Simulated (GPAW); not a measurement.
# GdSe: exchange couplings by hand from total energies

Can a spin model with one coupling foretell the energy of a further order of GdSe?

Program: GPAW 26.7.0. Level of theory: PBE with U = 6 eV on Gd f; plane waves with GPAW's PAW setups, scalar-relativistic. Results are calculated unless marked as measured.

### 1. The structure

It takes space group Fm-3m (No. 225, cubic). Conventional cell: a = 5.771 Å, b = 5.771 Å, c = 5.771 Å, α = 90.00°, β = 90.00°, γ = 90.00°. Nearest to Gd lie 6 Se at 2.89 Å. Nearest to Se lie 6 Gd at 2.89 Å. Farther neighbours and most contacts between anions are not listed.

### 2. The parallel order

All energies count from this run. A Hubbard U of customary size acts on the open shell; it was not fitted to this crystal.

order1.py

```python
import json
import numpy as np
from ase import Atoms
from ase.parallel import paropen, parprint
from gpaw import GPAW

atoms = Atoms(['Gd', 'Se'],
    cell=[[0.0, 2.8855, 2.8855],
         [2.8855, 0.0, 2.8855],
         [2.8855, 2.8855, 0.0]],
    scaled_positions=[[0.0, 0.0, 0.0],
         [0.5, 0.5, 0.5]],
    pbc=True,
    magmoms=[7.0, 0.0])
atoms.calc = GPAW(mode={'name': 'pw', 'ecut': 700},
    xc='PBE',
    kpts={'size': (8, 8, 8), 'gamma': True},
    occupations={'name': 'fermi-dirac', 'width': 0.05},
    convergence={'density': 1e-05, 'energy': 1e-05},
    maxiter=200,
    setups={'Gd': ':f,6.0'},
    symmetry={'tolerance': 1e-4},
    txt='order1.txt')
e = atoms.get_potential_energy(force_consistent=True)
res = {'free_energy': e, 'energy_sigma0': atoms.get_potential_energy(), 'fermi_energy': atoms.calc.get_fermi_level()}
res['moments'] = atoms.get_magnetic_moments().tolist()
res['total'] = atoms.get_magnetic_moment()
parprint('site moments (muB):', np.round(res['moments'], 3))
parprint(f"total moment: {res['total']:.3f} muB")
parprint(f'free energy: {e:.6f} eV')
atoms.calc.write('order1.gpw')
n = atoms.calc.get_pseudo_density()
up, down = (atoms.calc.get_pseudo_density(spin=i) for i in (0, 1))
np.savez('grids.npz', density=n, spin=up - down)
with paropen('results.json', 'w') as f:
    json.dump(res, f)
```

The run is started by

```sh
$ OMP_NUM_THREADS=1 mpirun -n 4 gpaw python order1.py > order1.log
```

Log:

```text
site moments (muB): [ 6.999 -0.029]
total moment: 7.247 muB
free energy: -20.667634 eV

--- order1.txt ---
Input parameters:
  mode=PW(ecut=700),
  convergence={'density': 1e-05, 'energy': 1e-05},
  kpts=MonkhorstPack(size=(8, 8, 8), gamma=True),
  maxiter=200,
  occupations=Occupations(name='fermi-dirac', width=0.05),
  setups={'Gd': ':f,6.0'},
  symmetry=Symmetry(tolerance=0.0001),
  xc=XC(name='PBE')

[...]
|          8 |         2.051 |     1.000 |        10.943 |     0.012 |
[...]
|         18 |        11.097 |     0.001 |        13.670 |     0.000 |
|         19 |        11.097 |     0.001 |        13.670 |     0.000 |
|         20 |        11.270 |     0.000 |        13.670 |     0.000 |
|        ... |               |           |               |           |
|         22 |        23.375 |     0.000 |        24.214 |     0.000 |

No gap
No difference between direct/indirect transitions

[key lines of the parts left out:]
Free energy:     -20.667634
Converged in 12 steps
dipole moment: (-32.228661, -32.228661, -32.228661)  # |e|*Ang
Fermi level: 10.724
```

Run time: 13 s. Hardware: 4 MPI ranks of Intel Xeon 6975P-C (Granite Rapids), shared host; peak memory 0.88 GiB.

Spin moment in the augmentation sphere by atom:

| atom | spin moment in the augmentation sphere (μB) |
| --- | --- |
| Gd1 | 7.00 |
| Se2 | -0.03 |

Numbers from this step:

```
magnetization : 7.247 μB
final state   : ferromagnetic
```

After 12 cycles the largest moment stands at 7.00 μB.

### 3. The orders used for the fit

The other orders were run with the same settings, on meshes that hold the same points. Free energies (smearing 0.05 eV, its entropy term included) are divided by the number of Gd atoms; q is in fractions of the reciprocal vectors of the first run's cell.

| order | atoms | mesh | free energy (eV) | eV per Gd | largest moment (μB) |
| --- | --- | --- | --- | --- | --- |
| F + | 2 | 8×8×8 | -20.6676 | -20.6676 | 7.00 |
| AF q=(0,0,1/2) +- | 4 | 8×8×4 | -41.3775 | -20.6888 | 7.02 |

### 4. Counting neighbours

With E = −Σ J e_i·e_j over ordered pairs of unit vectors, turning a neighbour from parallel to opposed costs 2J a Gd atom. So an order lies 2 Σ n J over the parallel one, n being the opposed neighbours in each shell.

| shell | distance (Å) | neighbours | opposed in AF q=(0,0,1/2) +- | opposed in AF q=(0,1/2,1/2) +- |
| --- | --- | --- | --- | --- |
| J1 | 4.08 | 12 | 6 | 8 |
| J2 | 5.77 | 6 | 6 | 0 |

Only J1 is kept.

### 5. Solving

```
2 × 6 × J1 = -21.14 meV    (AF q=(0,0,1/2) +-)
J1 = -1.76 meV
```

### 6. The test

The couplings now give the orders that were left out:

```
2 × 8 × (-1.76) = -28.16 meV    (AF q=(0,1/2,1/2) +-)
```

The runs themselves:

| order | atoms | mesh | free energy (eV) | eV per Gd | largest moment (μB) | over the parallel order (meV) | foretold (meV) |
| --- | --- | --- | --- | --- | --- | --- | --- |
| AF q=(0,1/2,1/2) +- | 4 | 8×4×8 | -41.3349 | -20.6674 | 6.98 | +0.20 | -28.16 |

### 7. One more shell

The miss asks for the next shell, which takes one more order into the fit and leaves none for a test.

```
2 × 6 × J1 + 2 × 6 × J2 = -21.14 meV    (AF q=(0,0,1/2) +-)
2 × 8 × J1 = +0.20 meV    (AF q=(0,1/2,1/2) +-)
J1 = +0.01 meV
J2 = -1.77 meV
```

### 8. Mean-field temperature

```
gain of AF q=(0,0,1/2) +- over disorder = (12 − 2 × 6) × (+0.01) + (6 − 2 × 6) × (-1.77) = 10.6 meV
T = 2 × 10.6 / (3 × 0.08617) = 82 K
```

### 9. What came out

```json
{
  "J1 (Gd–Gd at 4.08 Å)": "-1.76 meV",
  "largest miss on the orders left out": "28 meV",
  "J1 with 2 shells": "0.01 meV",
  "J2 with 2 shells": "-1.77 meV",
  "mean-field ordering temperature": "82 K"
}
```

The model misses the order left out by 28 meV, 133 % of the span of the orders, so it fails: these couplings alone don't describe the crystal. With the next shell added the couplings are J1 = +0.01 and J2 = -1.77 meV, untested. The first dropped shell that the test feels is J2 at 5.77 Å. The site moments spread by 0.47 % over the orders. In a metal couplings reach far, and the mesh was not tested. The couplings are effective ones: further shells with opposed neighbours are folded into them or show in the miss. Mean field overstates the temperature of the model, and classical spins understate it for small quantum spins, by up to the factor (S+1)/S: about 1.3 for a moment of this size. A miss or a match within these factors says little. The f shell is half filled, so the spin-only picture is fair.

[Logs and program files are shortened in this print: banners, set-up blocks, solver, clock and traceback lines can be left out without a mark of their own.]

[Logs are printed without paths, hosts, clocks, repeated set-up lines and the standing remarks that a program may print on its own settings, such as how far it seeks lower states.]

[Hosts, paths, dates, database ids (printed as entryN), source tags and the programs' standing remarks are cut or masked in the printed files.]

[Where a cell is said to come from a database of computed structures, the database is the Materials Project.]
